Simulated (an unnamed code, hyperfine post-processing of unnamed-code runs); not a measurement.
# Fermi-contact shifts in TiPO4

How far does Ti shift the 31P and 17O resonances of TiPO4 at 320 K?

Calculated with the unnamed code; DFT, PBEsol+U, plane-wave PAW, default files (PAW set soft_2), collinear spin, scalar-relativistic.

In doubt: where a d or f shell is part filled, a hybrid can land on a higher state (unnamed code), so the values of those runs are not to be relied on.

### Step 1. The starting structure

The structure is orthorhombic, space group Cmcm (No. 63). The conventional cell has a = 5.298 Å, b = 7.911 Å, c = 6.347 Å, α = 90.00°, β = 90.00°, γ = 90.00°. Nearest to Ti lie 6 O at 1.96 to 2.11 Å. Nearest to P lie 4 O at 1.52 to 1.57 Å. O has 1 P at 1.52 Å and 1 Ti at 1.96 Å nearest. O has 1 P at 1.57 Å and 2 Ti at 2.11 Å nearest. Farther neighbours and most contacts between anions are not listed.

The cell is an entry of the Crystallography Open Database; it need not be the form that is stable at ambient conditions. The atoms were relaxed beforehand at this level of theory at fixed cell, with all moments parallel.

### Step 2. All moments parallel

The hyperfine field is read from the state with all Ti moments parallel, which stands for the saturated paramagnet. A Hubbard U holds the open shell closer to the ion than the plain functional does, which changes how much spin reaches the ligands.

Input file input.yaml:

```yaml
crystal:
  lattice:
    - [2.64925, -3.9555, 0.0]
    - [2.64925, 3.9555, 0.0]
    - [0.0, 0.0, 6.3473]
  atoms:
    - { symbol: Ti, position: [0.0, 0.0, 0.5], spin: 1.0 }
    - { symbol: Ti, position: [0.0, 0.0, 0.0], spin: 1.0 }
    - { symbol: P, position: [0.350767029, 0.649232971, 0.75] }
    - { symbol: P, position: [0.649232971, 0.350767029, 0.25] }
    - { symbol: O, position: [0.7557946454, 0.2442053546, 0.4500504992] }
    - { symbol: O, position: [0.2442053546, 0.7557946454, 0.9500504992] }
    - { symbol: O, position: [0.2442053546, 0.7557946454, 0.5499495008] }
    - { symbol: O, position: [0.7557946454, 0.2442053546, 0.0499495008] }
    - { symbol: O, position: [0.2934710727, 0.2221028997, 0.25] }
    - { symbol: O, position: [0.7065289273, 0.7778971003, 0.75] }
    - { symbol: O, position: [0.2221028997, 0.2934710727, 0.75] }
    - { symbol: O, position: [0.7778971003, 0.7065289273, 0.25] }
magnetization:
  spin_polarized: true
kpoints:
  mp_grid: { grid: [5, 5, 3] }
scf:
  lower_state_search: "off"
  occupations: { method: fermi_dirac, width: 0.02 }
hamiltonian:
  xc: pbesol
  hubbard: [{ species: Ti, l: d, u_eff: 3 }]
output:
  efg:
    contact_densities: true
    quadrupole_moments_barn: { Ti: 0.302, O: -0.02558 }
  forces: false
  write_density: true
  write_potential: true
  elf: true
  volumetric_format: npy
```

The run is started by

```console
dft run input.yaml --threads 4 --pin off --max-ram 8192MiB --backend cpu --events-out ev --progress --plain --runs-dir out
```

Numbers of over 12 decimals in the logs are rounded to 6 here.

Log:

```text
[a pick of lines, long numbers rounded; other set-up, energy and force rows are left out]
Functional definition: PBEsol
Crystal: 12 atoms, lattice volume = 133.028 Å³
Basis set: ecut = 420 eV, 2585 PW (Γ)
Symmetry: 8 space group operations
Magnetic group: BNS 63.457 (UNI 555), of the structure as read, at distance tolerance 5.1e-5 Å
k-points: 18 of 75
Functional: x = pbesol(κ = 0.804, μ = 0.123457), c = pbesol(β = 0.046)
SCF iter   1: F=—  HF=-10924.443855 eV  |F-HF|=—  |Δ(HF+E_count)|=         —  Δρ=5.42e-2 (↑5.42e-2 ↓4.93e-2)  dr2=1.84e1  dr2_m=3.19e-1  M=2.000 μB ∫|m|=2.642 μB  β_m=1.00  ethr=3.10e-3  ⟨swp⟩=7.4  Hψ=8673  notcnv=0
preconditioner: auto → Kerker (q_TF=auto, 2.517 Å⁻¹)  [metal: Δε(μ)=0.019 eV  Ē_g=12.340 eV  σ=0.020 eV  W_gap=0.23  n_scr=32 (ndim 8)  ℏωp=26.2 eV  f_vac=0.016  D(μ)=7.07/eV (n_scr^D=70)]
SCF iter   2: F=—  HF=-10922.645737 eV  |F-HF|=—  |Δ(HF+E_count)|=    1.80e0  Δρ=3.73e-2 (↑3.73e-2 ↓3.25e-2)  dr2=8.87e0  dr2_m=5.75e-2  M=2.000 μB ∫|m|=2.614 μB  β_m=1.00  ethr=3.10e-3  ⟨swp⟩=2.9  Hψ=3823  notcnv=0  defer=180
preconditioner: auto → Resta (q_TF=auto, 2.517 Å⁻¹)  ε∞=5.2  [insulator: Δε(μ)=0.383 eV  Ē_g=12.689 eV  σ=0.020 eV  W_gap=1.00  n_scr=32 (ndim 8)  ℏωp=26.2 eV  f_vac=0.015  D(μ)=0.00/eV (n_scr^D=0)  ε∞_Penn≈5.2]
SCF iter   3: F=—  HF=-10920.977286 eV  |F-HF|=—  |Δ(HF+E_count)|=    1.67e0  Δρ=1.48e-2 (↑1.48e-2 ↓1.30e-2)  dr2=7.27e-1  dr2_m=1.70e-2  M=2.000 μB ∫|m|=2.400 μB  β_m=0.30  ethr=3.10e-3  ⟨swp⟩=4.0  Hψ=4201  notcnv=0  defer=186
SCF iter   4: F=—  HF=-10921.167694 eV  |F-HF|=—  |Δ(HF+E_count)|=   1.90e-1  Δρ=7.92e-3 (↑7.92e-3 ↓5.61e-3)  dr2=1.68e-1  dr2_m=1.21e-2  M=2.000 μB ∫|m|=2.342 μB  β_m=0.30  ethr=8.87e-4  ⟨swp⟩=3.4  Hψ=3063  notcnv=0  defer=202
SCF iter   5: F=—  HF=-10921.337787 eV  |F-HF|=—  |Δ(HF+E_count)|=   1.70e-1  Δρ=4.21e-3 (↑4.21e-3 ↓2.60e-3)  dr2=4.20e-2  dr2_m=6.91e-3  M=2.000 μB ∫|m|=2.302 μB  β_m=0.30  ethr=2.05e-4  ⟨swp⟩=3.1  Hψ=3640  notcnv=0  defer=211
SCF iter   6: F=—  HF=-10921.436619 eV  |F-HF|=—  |Δ(HF+E_count)|=   9.88e-2  Δρ=2.82e-3 (↑1.67e-3 ↓2.82e-3)  dr2=7.83e-3  dr2_m=4.09e-3  M=2.000 μB ∫|m|=2.280 μB  β_m=0.30  ethr=5.13e-5  ⟨swp⟩=2.8  Hψ=3239  notcnv=0  defer=216
SCF iter   7: F=—  HF=-10921.484418 eV  |F-HF|=—  |Δ(HF+E_count)|=   4.78e-2  Δρ=1.71e-3 (↑1.63e-3 ↓1.71e-3)  dr2=1.80e-3  dr2_m=2.86e-3  M=2.000 μB ∫|m|=2.258 μB  β_m=0.30  ethr=9.55e-6  ⟨swp⟩=2.3  Hψ=2898  notcnv=0  defer=216
SCF iter   8: F=—  HF=-10921.508880 eV  |F-HF|=—  |Δ(HF+E_count)|=   2.45e-2  Δρ=1.42e-3 (↑1.42e-3 ↓1.29e-3)  dr2=1.13e-3  dr2_m=1.95e-3  M=2.000 μB ∫|m|=2.241 μB  β_m=0.65  ethr=2.20e-6  ⟨swp⟩=2.2  Hψ=2994  notcnv=0  defer=216
SCF iter   9: F=—  HF=-10921.535830 eV  |F-HF|=—  |Δ(HF+E_count)|=   2.69e-2  Δρ=4.28e-4 (↑2.40e-4 ↓4.28e-4)  dr2=1.95e-4  dr2_m=8.98e-5  M=2.000 μB ∫|m|=2.192 μB  β_m=0.71  ethr=1.38e-6  ⟨swp⟩=2.7  Hψ=3787  notcnv=0  defer=216
SCF iter  10: F=—  HF=-10921.536017 eV  |F-HF|=—  |Δ(HF+E_count)|=   1.87e-4  Δρ=2.30e-4 (↑2.30e-4 ↓9.42e-5)  dr2=7.19e-5  dr2_m=2.49e-5  M=2.000 μB ∫|m|=2.186 μB  β_m=0.83  ethr=2.38e-7  ⟨swp⟩=2.1  Hψ=3243  notcnv=0  defer=216
SCF iter  11: F=—  HF=-10921.536097 eV  |F-HF|=—  |Δ(HF+E_count)|=   8.08e-5  Δρ=9.66e-5 (↑6.22e-5 ↓9.66e-5)  dr2=2.03e-5  dr2_m=2.30e-6  M=2.000 μB ∫|m|=2.182 μB  β_m=0.82  ethr=8.76e-8  ⟨swp⟩=2.0  Hψ=2865  notcnv=0  defer=216
SCF iter  12: F=—  HF=-10921.536113 eV  |F-HF|=—  |Δ(HF+E_count)|=   1.52e-5  Δρ=3.07e-5 (↑3.07e-5 ↓1.17e-5)  dr2=2.00e-6  dr2_m=2.69e-7  M=2.000 μB ∫|m|=2.181 μB  β_m=0.91  ethr=2.47e-8  ⟨swp⟩=2.0  Hψ=2944  notcnv=0  defer=216
SCF iter  13: F=—  HF=-10921.536117 eV  |F-HF|=—  |Δ(HF+E_count)|=   4.55e-6  Δρ=2.27e-5 (↑2.27e-5 ↓6.26e-6)  dr2=3.85e-7  dr2_m=1.74e-7  M=2.000 μB ∫|m|=2.180 μB  β_m=0.95  ethr=2.44e-9  ⟨swp⟩=2.1  Hψ=3176  notcnv=0  defer=216
SCF iter  14: F=—  HF=-10921.536120 eV  |F-HF|=—  |Δ(HF+E_count)|=   2.30e-6  Δρ=1.52e-5 (↑1.52e-5 ↓4.63e-6)  dr2=2.03e-7  dr2_m=6.84e-8  M=2.000 μB ∫|m|=2.181 μB  β_m=0.98  ethr=1.22e-10  ⟨swp⟩=15.3  Hψ=9610  notcnv=0
SCF iter  15: F=—  HF=-10921.536121 eV  |F-HF|=—  |Δ(HF+E_count)|=   1.16e-6  Δρ=1.23e-5 (↑1.23e-5 ↓8.18e-6)  dr2=3.20e-7  dr2_m=2.94e-8  M=2.000 μB ∫|m|=2.181 μB  β_m=0.99  ethr=2.47e-10  ⟨swp⟩=2.2  Hψ=3212  notcnv=0
SCF iter  16: F=-10921.536121 eV  HF=-10921.536121 eV  |F-HF|=7.57e-9  |Δ(HF+E_count)|=   6.41e-7  Δρ=4.32e-6 (↑4.32e-6 ↓3.71e-6)  dr2=6.03e-8  dr2_m=3.23e-9  M=2.000 μB ∫|m|=2.181 μB  ethr=1.22e-10  ⟨swp⟩=3.2  Hψ=6257  notcnv=0
SCF 1 converged in 16 iterations: F = -10921.536121 eV  dr2 = 6.03e-8
SCF converged after 16 iterations
Magnetization: 2.0000 μB (42.0000 up, 40.0000 down)
Absolute magnetization: 2.1575 μB (∫|ρ↑−ρ↓|, with the PAW one-centre terms)
Per-site moments (μB) at R_I (Å): [(0.698923, 0.807572), (0.698923176313, 0.807572), (0.00330316, 0.628708), (0.00330316, 0.628708), (-0.010114, 0.628708), (-0.010114, 0.628708), (-0.010114, 0.628708), (-0.010114, 0.628708), (-0.00355789, 0.646184), (-0.00355789, 0.646184), (-0.00355789, 0.646184), (-0.00355789, 0.646184)]
Free energy (F): -10921.536121 eV
Fermi energy:    9.033984 eV
--- PAW observables at the nuclei: V_zz in 10²¹ V/m², potentials from the cell's mean, atoms counted from 1 ---
  atom   1  Ti V_zz =    -4.352559   η = 0.6165   by run symmetry: allowed   C_q = -31.7838 MHz
            electrostatic potential = -2525.106915 V   contact ρ = 56637.754868 e/Å³   contact ρ_s (e/Å³): all electrons -0.799333, valence +1.016184
  atom   2  Ti V_zz =    -4.352559   η = 0.6165   by run symmetry: allowed   C_q = -31.7838 MHz
            electrostatic potential = -2525.106915 V   contact ρ = 56637.754868 e/Å³   contact ρ_s (e/Å³): all electrons -0.799333, valence +1.016184
  atom   3  P  V_zz =    -0.784626   η = 0.8393   by run symmetry: allowed
            electrostatic potential = -1490.863999 V   contact ρ = 15949.687215 e/Å³   contact ρ_s (e/Å³): all electrons +0.341240, valence +0.332746
  atom   4  P  V_zz =    -0.784626   η = 0.8393   by run symmetry: allowed
            electrostatic potential = -1490.863999 V   contact ρ = 15949.687215 e/Å³   contact ρ_s (e/Å³): all electrons +0.341240, valence +0.332746
  atom   5  O  V_zz =    +8.770025   η = 0.2839   by run symmetry: allowed   C_q = -5.4245 MHz
            electrostatic potential = -622.291479 V   contact ρ = 2142.662757 e/Å³   contact ρ_s (e/Å³): all electrons -0.051153, valence -0.071152
  atom   6  O  V_zz =    +8.770025   η = 0.2839   by run symmetry: allowed   C_q = -5.4245 MHz
            electrostatic potential = -622.291479 V   contact ρ = 2142.662757 e/Å³   contact ρ_s (e/Å³): all electrons -0.051153, valence -0.071152
  atom   7  O  V_zz =    +8.770025   η = 0.2839   by run symmetry: allowed   C_q = -5.4245 MHz
            electrostatic potential = -622.291479 V   contact ρ = 2142.662757 e/Å³   contact ρ_s (e/Å³): all electrons -0.051153, valence -0.071152
  atom   8  O  V_zz =    +8.770025   η = 0.2839   by run symmetry: allowed   C_q = -5.4245 MHz
            electrostatic potential = -622.291479 V   contact ρ = 2142.662757 e/Å³   contact ρ_s (e/Å³): all electrons -0.051153, valence -0.071152
  atom   9  O  V_zz =    +9.097792   η = 0.4831   by run symmetry: allowed   C_q = -5.6272 MHz
            electrostatic potential = -621.600391 V   contact ρ = 2141.855251 e/Å³   contact ρ_s (e/Å³): all electrons -0.073966, valence -0.078862
  atom  10  O  V_zz =    +9.097792   η = 0.4831   by run symmetry: allowed   C_q = -5.6272 MHz
            electrostatic potential = -621.600391 V   contact ρ = 2141.855251 e/Å³   contact ρ_s (e/Å³): all electrons -0.073966, valence -0.078862
  atom  11  O  V_zz =    +9.097792   η = 0.4831   by run symmetry: allowed   C_q = -5.6272 MHz
            electrostatic potential = -621.600391 V   contact ρ = 2141.855251 e/Å³   contact ρ_s (e/Å³): all electrons -0.073966, valence -0.078862
  atom  12  O  V_zz =    +9.097792   η = 0.4831   by run symmetry: allowed   C_q = -5.6272 MHz
            electrostatic potential = -621.600391 V   contact ρ = 2141.855251 e/Å³   contact ρ_s (e/Å³): all electrons -0.073966, valence -0.078862
--- Band table (eV; the first three rows and the last of 36) ---
  k-point 0 ↑: bands = ["-49.7079", "-49.6923", "-26.3328", "-26.3103", "-26.0660", "-25.9650", "-25.9189", "-25.8527", "-14.3520", "-13.8194", "-11.6503", "-11.6257", "-11.5407", "-11.4391", "-11.2531", "-11.0221", "-2.4855", "-1.4351", "0.2378", "0.4760", "0.5599", "0.8041", "1.1735", "1.2149", "2.3149", "2.5360", "2.9176", "3.1028", "3.1939", "3.3981", "3.4831", "4.2952", "4.5703", "4.7755", "4.7791", "5.2400", "5.2534", "5.9924", "6.1196", "6.1500", "6.8302", "7.9867", "10.4671", "10.5214", "10.5269", "10.6696", "11.2977", "12.0430", "12.3859", "12.4605", "12.9030", "14.7763", "15.3504", "16.1185"]
  k-point 1 ↑: bands = ["-49.7033", "-49.6955", "-26.3267", "-26.3155", "-26.0146", "-25.9533", "-25.9303", "-25.9078", "-14.2346", "-13.9718", "-11.6033", "-11.5608", "-11.5177", "-11.4248", "-11.2570", "-11.1325", "-2.2406", "-1.7186", "0.4335", "0.5475", "0.6686", "0.8215", "0.9013", "0.9061", "2.5883", "2.6414", "2.7991", "2.9075", "3.2375", "3.8600", "3.9249", "4.0079", "4.3019", "4.5092", "5.0279", "5.1203", "5.1337", "5.6302", "6.1620", "6.1800", "7.1485", "7.7058", "10.4804", "10.5080", "10.5494", "10.6231", "11.6022", "12.1736", "12.3167", "12.3354", "13.1969", "14.5745", "15.1854", "16.0589"]
  k-point 2 ↑: bands = ["-49.7080", "-49.6922", "-26.3337", "-26.3110", "-26.0655", "-25.9656", "-25.9191", "-25.8527", "-14.2566", "-13.8409", "-11.6792", "-11.6151", "-11.5946", "-11.4206", "-11.2908", "-11.0758", "-2.1599", "-1.4453", "0.3015", "0.3905", "0.5407", "0.7997", "0.9905", "1.4367", "2.3265", "2.6636", "2.7669", "3.0365", "3.3627", "3.4192", "3.6740", "4.2715", "4.2916", "4.6390", "4.6775", "5.1107", "5.4514", "5.7445", "5.8704", "5.9624", "7.0437", "7.9789", "10.4290", "10.5359", "10.5418", "10.6224", "11.5899", "12.1082", "12.2939", "12.3008", "13.1777", "15.0451", "15.6473", "16.1996"]
  k-point 17 ↓: bands = ["-48.8302", "-48.8218", "-26.0063", "-25.9943", "-24.8563", "-24.8313", "-24.8294", "-24.7197", "-13.9720", "-13.9130", "-11.6175", "-11.6153", "-11.5814", "-11.5402", "-11.3702", "-11.2603", "-1.7696", "-1.6109", "0.1791", "0.4028", "1.0994", "1.2652", "1.2932", "1.4855", "2.5131", "2.5605", "2.7642", "2.9300", "3.3965", "3.4541", "3.6687", "4.0876", "4.2476", "4.4454", "5.2904", "5.3067", "5.4282", "5.6064", "5.6143", "5.8586", "10.6719", "10.9704", "11.0211", "11.1967", "11.3800", "11.9766", "12.1479", "12.7738", "12.7919", "12.8618", "15.2406", "15.4126", "15.8951", "15.9380"]
Occupation matrices written to <dir>
```

Elapsed: 3.1 s, on 4 threads of AMD EPYC 9R45 (Zen 5), shared host; peak memory 0.75 GiB.

The cell holds 2.00 μB on 2 Ti, so S = 0.50. The contact field is B = (2μ₀/3) μB ρ_s, 7.769 T for 1 e/Å³, and A_iso = γB/(2πS) sums over all ions. The valence part leaves out the polarisation of the shells that the files keep in the core (H has none; for Li and Na most or all inner electrons count as valence):

```
site  atom  atoms in cell                            links to Ti  field (T)  valence part (T)  A_iso (MHz)
   P     3              2  6 Ti through links of 127 to 133° (6)       2.65              2.59         91.5
O(1)     5              4               bonded to 1 Ti at 1.96 Å     -0.397            -0.553         4.59
O(2)     9              4               bonded to 2 Ti at 2.11 Å     -0.575            -0.613         6.64
```

Spin density in the bc plane of the conventional cell at fractional x = 0.000, with atoms of Ti and P and O within 0.2 Å of it.

Ten even steps from '0' (-0.02 e/Å³) to '9' (0.84 e/Å³), each cell a mean:
```
8100000000000000000006
7200000000000000000016
2100000000000000000002
0000000000000000000000
0000000000000000000000
2100000000000000000002
7200000000000000000016
8100000000000000000007
9200000000000000000005
9300000000000000000005
5200000000000000000003
1000000000000000000000
0000000000000000000000
1000000000000000000000
4200000000000000000003
9300000000000000000005
9200000000000000000005
```
Columns run along b (7.9 Å), rows up along c (6.3 Å), edges of the conventional cell, whose origin can differ from the input's. Atoms in or near the plane, at fractional coordinates: Ti at (0.00, 0.50), Ti at (0.00, 0.00), P at (0.65, 0.75), P at (0.35, 0.25), O at (0.24, 0.45), O at (0.76, 0.95), O at (0.76, 0.55), O at (0.24, 0.05).

### Step 3. Spin flips

Above the ordering point the moments are not free: their couplings set the Weiss constant, which scales every shift. Reversing one ion measures these couplings, and shows at once how much of each shift that ion sends.

Edit input.yaml of step 2 so:

```diff
@@ -6,4 +6,4 @@
   atoms:
-    - { symbol: Ti, position: [0.0, 0.0, 0.5], spin: 1.0 }
-    - { symbol: Ti, position: [0.0, 0.0, 0.0], spin: 1.0 }
+    - { symbol: Ti, position: [0.0, 0.0, 0.5], spin: -0.7 }
+    - { symbol: Ti, position: [0.0, 0.0, 0.0], spin: 0.7 }
     - { symbol: P, position: [0.350767029, 0.649232971, 0.75] }
@@ -33,5 +33 @@
   forces: false
-  write_density: true
-  write_potential: true
-  elf: true
-  volumetric_format: npy
```

Log:

```text
[a pick of lines, long numbers rounded; other set-up, energy and force rows are left out]
[...]
atom   1  Ti V_zz =    -5.064803   η = 0.5382   by run symmetry: allowed   C_q = -36.9848 MHz
[...]
atom   2  Ti V_zz =    -5.064803   η = 0.5382   by run symmetry: allowed   C_q = -36.9849 MHz
[...]
atom   3  P  V_zz =    -0.750362   η = 0.8944   by run symmetry: allowed
[...]
atom   4  P  V_zz =    -0.750362   η = 0.8944   by run symmetry: allowed
[...]
atom   5  O  V_zz =    +8.787133   η = 0.2741   by run symmetry: allowed   C_q = -5.4350 MHz
[...]
atom   6  O  V_zz =    +8.787139   η = 0.2741   by run symmetry: allowed   C_q = -5.4350 MHz
[...]
atom   7  O  V_zz =    +8.787133   η = 0.2741   by run symmetry: allowed   C_q = -5.4350 MHz
[...]
atom   8  O  V_zz =    +8.787139   η = 0.2741   by run symmetry: allowed   C_q = -5.4350 MHz
[...]
atom   9  O  V_zz =    +9.022106   η = 0.4980   by run symmetry: allowed   C_q = -5.5804 MHz
[...]
atom  10  O  V_zz =    +9.022106   η = 0.4980   by run symmetry: allowed   C_q = -5.5804 MHz
[...]
atom  11  O  V_zz =    +9.022106   η = 0.4980   by run symmetry: allowed   C_q = -5.5804 MHz
[...]
atom  12  O  V_zz =    +9.022106   η = 0.4980   by run symmetry: allowed   C_q = -5.5804 MHz
[...]
Occupation matrices written to <dir>
```

It took 3.5 s on 4 threads; peak memory 0.79 GiB; 13 s of CPU time.

The parallel state has -10921.5361 eV at zero smearing. Each flip reverses one ion with all its periodic images. It gives an energy and, by half the change of the contact field, the share of that set of ions in each shift at 320 K (ppm; atoms of one site can get unlike shares):

```
atom reversed  energy (eV)  change (meV)     P        O(1)  O(2)
          Ti1  -10921.6091         -73.0  2780  -769 / -65  -603
```

In mean-field theory Θ = ΔE (S + 1) / (6 S k_B): Θ = -423 K. Couplings between an ion and its own images are missing, but in this cell they lie beyond the nearest magnetic neighbours. Θ = 0 is used for the shifts.

### Step 4. Cost against result

Spin transfer to the ligands hangs on how far the functional delocalises the open shell, so other levels show how much the fields depend on it.

Contact fields (T) with all moments parallel; times on 4 threads of AMD EPYC 9R45 (Zen 5), shared host. HSE06 ran on a 3×3×2 mesh, against 5×5×3 for the first row. r2SCANh ran on a 3×3×2 mesh, against 5×5×3 for the first row. Each level takes the cutoff that its files ask for.

```
              level  moment (μB)   time     P    O(1)    O(2)
  PBEsol +U Ti 3 eV         2.00  3.1 s  2.65  -0.397  -0.575
PBEsol (gap closed)         1.98  2.8 s  4.75  -0.219  -0.368
  r2SCAN +U Ti 2 eV         2.00  6.7 s  2.56  -0.504   0.122
   HSE06 (in doubt)         2.00   18 s  2.46  -0.376  -0.306
 r2SCANh (in doubt)         2.00   18 s  2.75  -0.489   0.173
```

### Step 5. Scaling to the paramagnet

The shift is δ = B · g μB (S + 1) / (3 k_B (T − Θ)) with g = 2; at 320 K and Θ = 0 K one tesla gives 2099 ppm. The anisotropy is a sum over point dipoles on the Ti ions, scaled alike; on atoms bound to Ti, spin in their own p shell adds an anisotropy that this leaves out.

```
site  nucleus  δ_iso (ppm)  with the calculated Θ  reduced anisotropy (ppm)  asymmetry
   P      31P         5570                   2400                       -71       0.49
O(1)      17O         -834                   -359                       484       0.04
O(2)      17O        -1210                   -519                      -381       0.32
```

The reduced anisotropy is δ_zz − δ_iso, with zz the principal value farthest from δ_iso. The Weiss constant adds its own doubt: exchange couplings from semilocal functionals with a U can miss even their sign, and a Θ lower by 100 K would lower every shift by 24 %.

17O MAS at 11.7 T (67.6 MHz), 40 kHz, 320 K; contact and dipolar shift alone, no orbital or quadrupolar part; lines under 1.5 % of the strongest are left out. Lines of the NMR spectrum (strongest = 100):

```
position (ppm)        label  intensity
       -1798.4      O(2) -1        2.7
       -1426.3      O(1) -1        5.0
       -1206.3  O(2) centre        100
        -834.2  O(1) centre         96
        -614.2      O(2) +1        3.1
        -242.2      O(1) +1        3.9
```

### Step 6. What came out

- spin of Ti: 0.50
- Weiss constant, mean field (rough, not used): -423 K
- 31P contact shift at 320 K, Θ = 0 K: 5570 ppm
- 17O contact shift at 320 K, Θ = 0 K: -834, -1210 ppm

**Reading.** At 320 K the Ti moments shift 31P on P by 5570 ppm, 17O on O(1) by -834 ppm and 17O on O(2) by -1210 ppm, scaled with a pure Curie law. No measured Weiss constant is at hand, and the one from single flips is too rough to scale with, so the shifts are given for a pure Curie law; the couplings found are strong, so their size is uncertain by a factor of two or more. The calculated Θ of -423 K would multiply them by 0.43. Over the levels shown that keep the moment and carry no mark, the field at P runs from 2.56 T (r2SCAN +U Ti 2 eV) to 2.65 T (PBEsol +U Ti 3 eV); among the sites in the table it changes sign at O(2). On O(2) the levels differ even in sign, so neither size nor sign of that shift is settled. 1 further run of this session (trial settings, or flips that did not finish) is not shown. All this holds only well above the ordering temperature and the strongest exchange, neither of which is computed. The orbital (chemical) shift and the pseudocontact shift from g anisotropy are not included. The moment is taken as spin only; Ti in this state can carry an orbital part, which tends to lower the real effective moment. Couplings this strong may order the moments above this temperature, where no paramagnetic shift is seen. For anions bound to the magnetic ion the point-dipole anisotropy lacks the spin in their own p orbitals, and their lines are broad and relax fast. On O(1) total and valence fields differ by over a quarter of the total (by up to 0.39 times the total); that core part hangs on the functional and on the program's treatment of the cores, and where it exceeds the total neither size nor sign of the shift is settled. The dipole sum is for a spherical crystallite; bulk susceptibility, which broadens real lines, and quadrupolar couplings are left out.

[Logs are printed without paths, hosts, clocks, repeated set-up lines and the standing remarks that a program may print on its own settings, such as how far it seeks lower states.]

[Hosts, paths, dates, database ids (printed as entryN), source tags and the programs' standing remarks are cut or masked in the printed files.]
